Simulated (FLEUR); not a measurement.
# CaRhO3: parallel and opposed starts

Does CaRhO3 prefer parallel or opposed moments?

Main program and level: FLEUR MaX-R8.1; PBE with U = 2 eV on Rh d; all-electron FLAPW, Dirac cores, scalar-relativistic bands.

## (1) The structure

It takes space group Cmcm (No. 63, orthorhombic). The conventional cell has a = 3.113 Å, b = 9.802 Å, c = 7.298 Å, α = 90.00°, β = 90.00°, γ = 90.00°. Ca has 8 O at 2.31 to 2.51 Å nearest. Nearest to Rh lie 6 O at 1.97 to 2.03 Å. Nearest to O lie 2 Rh at 1.97 Å and 2 Ca at 2.31 Å. O has 2 Rh at 2.03 Å and 3 Ca at 2.44 to 2.51 Å nearest. Farther neighbours and most contacts between anions are not listed.

As a file:

```
Ca Rh O
1.0
     1.55657   -4.90096    0.00000
     1.55657    4.90096    0.00000
     0.00000    0.00000    7.29759
Ca Rh O
2 2 6
Cartesian
  1.5566 -2.4489 1.8244
  1.5566 2.4489 5.4732
  0.0000 0.0000 3.6488
  0.0000 0.0000 0.0000
  1.5566 4.1608 1.8244
  1.5566 -4.1608 5.4732
  1.5566 1.2408 3.2679
  1.5566 -1.2408 4.0297
  1.5566 1.2408 0.3809
  1.5566 -1.2408 6.9167
```

The cell comes from a database of computed structures and need not be the stable phase.

## (2) Start 1: ferro ++

The parallel start is the test of whether parallel moments hold. A Hubbard U acts on the open shell, since semilocal functionals spread its electrons too much.

inpgen writes inp.xml from crystal.txt; cutoffs, mixing, functional, smearing and local orbitals are then set in the file. The k list default-1 (kpts.xml, not shown) is a Γ-centred 8×8×4 mesh; where the ranks do not divide the number of points, some are split in two of half the weight.

Contents of inp.xml:

```
<?xml version="1.0" encoding="UTF-8" standalone="no"?>
<fleurInput fleurInputVersion="0.39">
   <comment>
      CaRhO3
   </comment>
   <calculationSetup>
      <cutoffs Kmax="4.4" Gmax="13.2" GmaxXC="13.2" numbands="0"/>
      <scfLoop itmax="120" minDistance="0.0001" maxIterBroyd="15" imix="Anderson" alpha="0.05" precondParam="0.0" spinf="2.0" sdNocoIR="T"/>
      <coreElectrons ctail="T" frcor="F" kcrel="0" coretail_lmax="0"/>
      <xcFunctional name="pbe" relativisticCorrections="F"/>
      <magnetism jspins="2"/>
      <soc l_soc="F" theta="0.0" phi="0.0" spav="F"/>
      <expertModes spex="0" secvar="F"/>
      <geometryOptimization l_f="F" forcealpha="1.0" forcemix="BFGS" epsdisp="0.00001" epsforce="0.00001"/>
      <ldaU l_linMix="F" mixParam="0.05" spinf="1.0"/>
   </calculationSetup>
   <cell>
      <bzIntegration valenceElectrons="86.0" mode="hist" fermiSmearingEnergy="0.00183747">
         <kPointListSelection listName="default-1"/>
         <xi:include xmlns:xi="http://www.w3.org/2001/XInclude" href="kpts.xml"> </xi:include>
      </bzIntegration>
      <xi:include xmlns:xi="http://www.w3.org/2001/XInclude" href="sym.xml"> </xi:include>
      <bulkLattice scale="1.0">
         <bravaisMatrix>
            <row-1>    2.9414927139863130    -9.2614739162142943     0.0000000000000000</row-1>
            <row-2>    2.9414927139863130     9.2614739162142943     0.0000000000000000</row-2>
            <row-3>    0.0000000000000000     0.0000000000000000    13.7904390620822781</row-3>
         </bravaisMatrix>
      </bulkLattice>
   </cell>
   <atomSpecies>
      <species name="Calcium (Ca)" element="Ca" atomicNumber="20">
         <mtSphere radius="2.8" gridPoints="925" logIncrement="0.013"/>
         <atomicCutoffs lmax="10" lnonsphr="8"/>
         <electronConfig flipSpins="F">
            <coreConfig>(1s1/2) (2s1/2) (2p1/2) (2p3/2)</coreConfig>
            <valenceConfig>(3s1/2) (3p1/2) (3p3/2) (4s1/2)</valenceConfig>
         </electronConfig>
         <energyParameters s="4" p="4" d="3" f="4"/>
         <lo type="SCLO" l="0" n="3" eDeriv="0"/>
         <lo type="SCLO" l="1" n="3" eDeriv="0"/>
      </species>
      <species name="Rhodium (R1.002" element="Rh" atomicNumber="45">
         <mtSphere radius="2.32" gridPoints="767" logIncrement="0.017"/>
         <atomicCutoffs lmax="8" lnonsphr="6"/>
         <electronConfig flipSpins="F">
            <coreConfig>(1s1/2) (2s1/2) (2p1/2) (2p3/2) (3s1/2) (3p1/2) (3p3/2) (4s1/2) (3d3/2) (3d5/2)</coreConfig>
            <valenceConfig>(4p1/2) (4p3/2) (5s1/2) (4d3/2) (4d5/2)</valenceConfig>
            <stateOccupation state="(5s1/2)" spinUp="0.5" spinDown="0.5"/>
            <stateOccupation state="(4d3/2)" spinUp="1.6" spinDown="1.6"/>
            <stateOccupation state="(4d5/2)" spinUp="2.901" spinDown="1.899"/>
         </electronConfig>
         <energyParameters s="5" p="5" d="4" f="4"/>
         <ldaU l="2" U="2.0" J="0.0" l_amf="F"/>
         <lo type="SCLO" l="1" n="4" eDeriv="0"/>
      </species>
      <species name="Oxygen (O)" element="O" atomicNumber="8">
         <mtSphere radius="1.31" gridPoints="433" logIncrement="0.024"/>
         <atomicCutoffs lmax="6" lnonsphr="4"/>
         <electronConfig flipSpins="F">
            <coreConfig>(1s1/2)</coreConfig>
            <valenceConfig>(2s1/2) (2p1/2) (2p3/2)</valenceConfig>
            <stateOccupation state="(2p1/2)" spinUp="0.666667" spinDown="0.666667"/>
            <stateOccupation state="(2p3/2)" spinUp="1.333333" spinDown="1.333333"/>
         </electronConfig>
         <energyParameters s="2" p="2" d="3" f="4"/>
      </species>
   </atomSpecies>
   <atomGroups>
      <atomGroup species="Calcium (Ca)">
         <relPos label="                   1">-.2501629700 .2501629700 1.000/4.000</relPos>
         <relPos label="                   2">.2501629700 -.2501629700 -1.000/4.000</relPos>
         <force calculate="T" relaxXYZ="TTT"/>
      </atomGroup>
      <atomGroup species="Rhodium (R1.002">
         <relPos label="                   3">.0000000000 .0000000000 1.000/2.000</relPos>
         <relPos label="                   4">.0000000000 .0000000000 .0000000000</relPos>
         <force calculate="T" relaxXYZ="TTT"/>
      </atomGroup>
      <atomGroup species="Oxygen (O)">
         <relPos label="                   5">.0755089500 -.0755089500 1.000/4.000</relPos>
         <relPos label="                   6">-.0755089500 .0755089500 -1.000/4.000</relPos>
         <force calculate="T" relaxXYZ="TTT"/>
      </atomGroup>
      <atomGroup species="Oxygen (O)">
         <relPos label="                   7">.3734113300 -.3734113300 .4478044100</relPos>
         <relPos label="                   8">-.3734113300 .3734113300 -.4478044100</relPos>
         <relPos label="                   9">.3734113300 -.3734113300 .0521955900</relPos>
         <relPos label="                  10">-.3734113300 .3734113300 -.0521955900</relPos>
         <force calculate="T" relaxXYZ="TTT"/>
      </atomGroup>
   </atomGroups>
   <output dos="F" band="F" slice="F">
      <bandDOS minEnergy="-.5*Htr" maxEnergy="0.5*Htr" sigma="0.015" storeEVData="T"/>
      <plotting iplot="0" polar="F">
         <plot TwoD="T" vec1="  1.0  0.0  0.0" vec2="  0.0  1.0  0.0" vec3="  0.0  0.0  1.0" zero="  0.0  0.0  0.0" file="plot"/>
      </plotting>
      <moessbauerParams electricFieldGradient="F" isomerShift="F" coreHyperfine="F" valenceHyperfine="F"/>
   </output>
</fleurInput>
```

Contents of crystal.txt:

```
CaRhO3
&input film=F cartesian=F /
1.55657091030  -4.90096093590  0.00000000000
1.55657091030  4.90096093590  0.00000000000
0.00000000000  0.00000000000  7.29758608010
1.8897261246
1.0 1.0 1.0

10
20 0.74983703000  0.25016297000  0.25000000000
20 0.25016297000  0.74983703000  0.75000000000
45 0.00000000000  0.00000000000  0.50000000000 : 1.002
45 0.00000000000  0.00000000000  0.00000000000 : 1.002
8 0.07550895000  0.92449105000  0.25000000000
8 0.92449105000  0.07550895000  0.75000000000
8 0.37341133000  0.62658867000  0.44780441000
8 0.62658867000  0.37341133000  0.55219559000
8 0.37341133000  0.62658867000  0.05219559000
8 0.62658867000  0.37341133000  0.94780441000

&kpt div1=8 div2=8 div3=4 gamma=T /
```

Run with:

```sh
> OMP_NUM_THREADS=1 inpgen -f crystal.txt > inpgen.log  # inp.xml is then edited as shown
> OMP_NUM_THREADS=1 mpirun -n 8 fleur_MPI > fleur.log
```

Log:

```text
Welcome to FLEUR        (www.flapw.de)
      MaX-Release 8.1          (www.max-centre.eu)

 ========== k-point set info ==========
 Selected k-point list: default-1
 k-point list type: mesh
 0 x 0 x 0
 Number of k points: 64

 ------------Calculation Setup---------------------------
 Number of MPI-tasks      :            8
 Number of PE/node        :            8
 Number of OMP-threads    :            1
 k-points in parallel     :            8
 pe's per k-point         :            1
 No of k-point loops      :            8
 Eigenvalue solver        :       lapack
 Number of basis functions:         1154
 Approximate size of matrices (H+S) per k-point:         0.020 GB
 --------------------------------------------------------
 no density matrix found ... skipping LDA+U
 Reset of history
 Iteration:     1   Distance:      36.11925980 me/bohr^3
 Iteration:     2   Distance:      30.54955054 me/bohr^3
 Iteration:     3   Distance:      25.38495441 me/bohr^3
 Iteration:     4   Distance:      14.67218955 me/bohr^3
 Iteration:     5   Distance:      16.43209665 me/bohr^3
 Iteration:     6   Distance:       5.36157514 me/bohr^3
 Iteration:     7   Distance:       4.80966458 me/bohr^3
 Iteration:     8   Distance:       2.40564993 me/bohr^3
 Iteration:     9   Distance:       1.97102479 me/bohr^3
 Iteration:    10   Distance:       0.89184511 me/bohr^3
 Iteration:    11   Distance:       0.82378175 me/bohr^3
 Iteration:    12   Distance:       0.50806927 me/bohr^3
 Iteration:    13   Distance:       0.48159594 me/bohr^3
 Iteration:    14   Distance:       0.18003604 me/bohr^3
 Iteration:    15   Distance:       0.11774491 me/bohr^3
 Iteration:    16   Distance:       0.08458981 me/bohr^3
 Iteration:    17   Distance:       0.07970217 me/bohr^3
 Iteration:    18   Distance:       0.06021189 me/bohr^3
 Iteration:    19   Distance:       0.04293664 me/bohr^3
 Iteration:    20   Distance:       0.01310313 me/bohr^3
 Iteration:    21   Distance:       0.01275234 me/bohr^3
 Iteration:    22   Distance:       0.00726350 me/bohr^3
 Iteration:    23   Distance:       0.00280680 me/bohr^3
 Iteration:    24   Distance:       0.00280116 me/bohr^3
 Iteration:    25   Distance:       0.00082189 me/bohr^3
 Iteration:    26   Distance:       0.00076098 me/bohr^3
 Iteration:    27   Distance:       0.00032610 me/bohr^3
 Iteration:    28   Distance:       0.00011303 me/bohr^3
 Iteration:    29   Distance:       0.00012000 me/bohr^3
 Iteration:    30   Distance:       0.00005029 me/bohr^3

 ********************************************************************
 Run finished successfully
 Stop message:
   all done
 ********************************************************************

--- out.xml (last complete iteration) ---
<iteration numberForCurrentRun="   30" overallNumber="   30">
         [... left out ...]
         <bandgap value="0.0000844407" units="eV"/>
         <sumValenceSingleParticleEnergies value="-7.4445708846" units="Htr"/>
         <FermiEnergy value="0.4807949705" units="Htr"/>
         <valenceDensity>
            <mtCharges spin="1">
               <mtCharge atomType="1" total="4.4952801" s="1.0757180" p="3.0817143" d="0.2544692" f="0.0547951"/>
               <mtCharge atomType="2" total="6.9179196" s="0.1418599" p="3.1589137" d="3.5296646" f="0.0667635"/>
               <mtCharge atomType="3" total="2.1394410" s="0.6508811" p="1.4848770" d="0.0031783" f="0.0004229"/>
               <mtCharge atomType="4" total="2.1005516" s="0.6514491" p="1.4463198" d="0.0024132" f="0.0003137"/>
            </mtCharges>
            <mtCharges spin="2">
               <mtCharge atomType="1" total="4.4761159" s="1.0695971" p="3.0755811" d="0.2516400" f="0.0529491"/>
               <mtCharge atomType="2" total="6.3461060" s="0.1407579" p="3.1585291" d="2.9610631" f="0.0655450"/>
               <mtCharge atomType="3" total="2.0038287" s="0.6479323" p="1.3525260" d="0.0029263" f="0.0003755"/>
               <mtCharge atomType="4" total="2.0180300" s="0.6492616" p="1.3660854" d="0.0023325" f="0.0003003"/>
            </mtCharges>
            <spinDependentCharge spin="1" total="43.9998034" interstitial="8.4923155" mtSpheres="35.5074879"/>
            <spinDependentCharge spin="2" total="42.0001966" interstitial="8.2759755" mtSpheres="33.7242211"/>
            <totalCharge value="86.0000000000"/>
         </valenceDensity>
         [... left out ...]
         <allElectronCharges>
            <spinDependentCharge spin="1" total="89.9998034" interstitial="8.4961743" mtSpheres="81.5036291"/>
            <spinDependentCharge spin="2" total="88.0001966" interstitial="8.2798742" mtSpheres="79.7203224"/>
            <totalCharge value="177.9999999534"/>
         </allElectronCharges>
         <magneticMomentsInMTSpheres units="muBohr">
            <globalMagMoment atomType="1" vec="0.00000   0.00000   0.01916"/>
            <localMagMoment atomType="1" vec="0.00000   0.00000   0.01916"/>
            <globalMagMoment atomType="2" vec="0.00000   0.00000   0.57183"/>
            <localMagMoment atomType="2" vec="0.00000   0.00000   0.57183"/>
            <globalMagMoment atomType="3" vec="0.00000   0.00000   0.13561"/>
            <localMagMoment atomType="3" vec="0.00000   0.00000   0.13561"/>
            <globalMagMoment atomType="4" vec="0.00000   0.00000   0.08252"/>
            <localMagMoment atomType="4" vec="0.00000   0.00000   0.08252"/>
         </magneticMomentsInMTSpheres>
         <moessbauerParams unitsHFF="kG" unitsIS="e/bohr^3" unitsEFG="Htr/bohr^2">
         </moessbauerParams>
         <totalEnergy value="   -11382.8158661387" units="Htr">
            <sumOfEigenvalues value="    -6691.9526389361">
               <coreElectrons value="-6684.5080680515"/>
               <valenceElectrons value="-7.4445708846"/>
            </sumOfEigenvalues>
            <densityCoulombPotentialIntegral value="-17967.9141891944"/>
            <densityEffectivePotentialIntegral value="-18490.0003893922"/>
            <chargeDenXCDenIntegral value="-401.5517197963"/>
            <FockExchangeEnergyValence value="0.0000000000"/>
            <FockExchangeEnergyCore value="0.0000000000"/>
            <atomTypeDependentContributions atomType="1">
               <electronNucleiInteractionDifferentMTs value="1614.2021719499"/>
               <MadelungTerm value="-18.0693005608"/>
            </atomTypeDependentContributions>
            <atomTypeDependentContributions atomType="2">
               <electronNucleiInteractionDifferentMTs value="11558.0314769002"/>
               <MadelungTerm value="-52.8764104809"/>
            </atomTypeDependentContributions>
            <atomTypeDependentContributions atomType="3">
               <electronNucleiInteractionDifferentMTs value="170.5353437825"/>
               <MadelungTerm value="-13.6288845985"/>
            </atomTypeDependentContributions>
            <atomTypeDependentContributions atomType="4">
               <electronNucleiInteractionDifferentMTs value="340.5816740831"/>
               <MadelungTerm value="-27.7740820205"/>
            </atomTypeDependentContributions>
            <dftUCorrection value="-0.3445421750"/>
            <tkbTimesEntropy value="0.0010502018"/>
            <freeEnergy value="-11382.8169163405"/>
            <extrapolationTo0K value="-11382.8163912396"/>
         </totalEnergy>
         <ldaUDensityMatrix>
            <densityMatrixFor spin="1" atomType="2" uIndex="1" l="2" U="2.00000000" J="0.00000000">
               (+0.66668,+0.00000) (+0.00000,+0.05848) (+0.04005,+0.00000) (+0.00000,-0.08570) (+0.20399,+0.00000)
               (+0.00000,-0.05848) (+0.81504,+0.00000) (+0.00000,-0.13315) (-0.04773,+0.00000) (+0.00000,+0.08570)
               (+0.04005,+0.00000) (+0.00000,+0.13315) (+0.56621,+0.00000) (+0.00000,+0.13315) (+0.04005,+0.00000)
               (+0.00000,+0.08570) (-0.04773,+0.00000) (+0.00000,-0.13315) (+0.81504,+0.00000) (+0.00000,-0.05848)
               (+0.20399,+0.00000) (+0.00000,-0.08570) (+0.04005,+0.00000) (+0.00000,+0.05848) (+0.66668,+0.00000)
            </densityMatrixFor>
            <densityMatrixFor spin="2" atomType="2" uIndex="1" l="2" U="2.00000000" J="0.00000000">
               (+0.62636,+0.00000) (+0.00000,-0.01797) (+0.02352,+0.00000) (+0.00000,-0.03281) (+0.22646,+0.00000)
               (+0.00000,+0.01797) (+0.59030,+0.00000) (+0.00000,-0.10492) (+0.11611,+0.00000) (+0.00000,+0.03281)
               (+0.02352,+0.00000) (+0.00000,+0.10492) (+0.52773,+0.00000) (+0.00000,+0.10492) (+0.02352,+0.00000)
               (+0.00000,+0.03281) (+0.11611,+0.00000) (+0.00000,-0.10492) (+0.59030,+0.00000) (+0.00000,+0.01797)
               (+0.22646,+0.00000) (+0.00000,-0.03281) (+0.02352,+0.00000) (+0.00000,-0.01797) (+0.62636,+0.00000)
            </densityMatrixFor>
         </ldaUDensityMatrix>
         <ldaUDensityMatrixConvergence>
            <distance spin="1" distance="0.000002"/>
            <distance spin="2" distance="0.000012"/>
         </ldaUDensityMatrixConvergence>
         <densityConvergence units="me/bohr^3">
            <chargeDensity spin="1" distance="0.0000153782"/>
            <chargeDensity spin="2" distance="0.0000464050"/>
            <overallChargeDensity distance="0.0000474471"/>
            <spinDensity distance="0.0000502851"/>
         </densityConvergence>
      </iteration>
```

Elapsed: 7.3 min, on 8 MPI ranks of Arm Neoverse V1, shared host; peak memory 1.2 GiB.

Spin moment in the muffin-tin sphere by atom:

```
atom  spin moment in the muffin-tin sphere (μB)
 Ca1                                      0.019
 Ca2                                      0.019
 Rh3                                      0.572
 Rh4                                      0.572
  O5                                      0.136
  O6                                      0.136
  O7                                      0.083
  O8                                      0.083
  O9                                      0.083
 O10                                      0.083
```

Numbers from this step:

| Item | Value |
| --- | --- |
| free energy | -309742.2277 eV |
| program's band gap on this mesh (in a metal only a level spacing) | 8.44e-5 eV |
| magnetization | 2.000 μB |
| final state | ferromagnetic |

After 30 cycles the largest moment stands at 0.572 μB.

(Continued in part 2 of 3.)

[Logs and program files are shortened in this print: banners, set-up blocks, solver, clock and traceback lines can be left out without a mark of their own.]

[Logs are printed without paths, hosts, clocks, repeated set-up lines and the standing remarks that a program may print on its own settings, such as how far it seeks lower states.]

[Hosts, paths, dates, database ids (printed as entryN), source tags and the programs' standing remarks are cut or masked in the printed files.]

[Where a cell is said to come from a database of computed structures, the database is the Materials Project.]
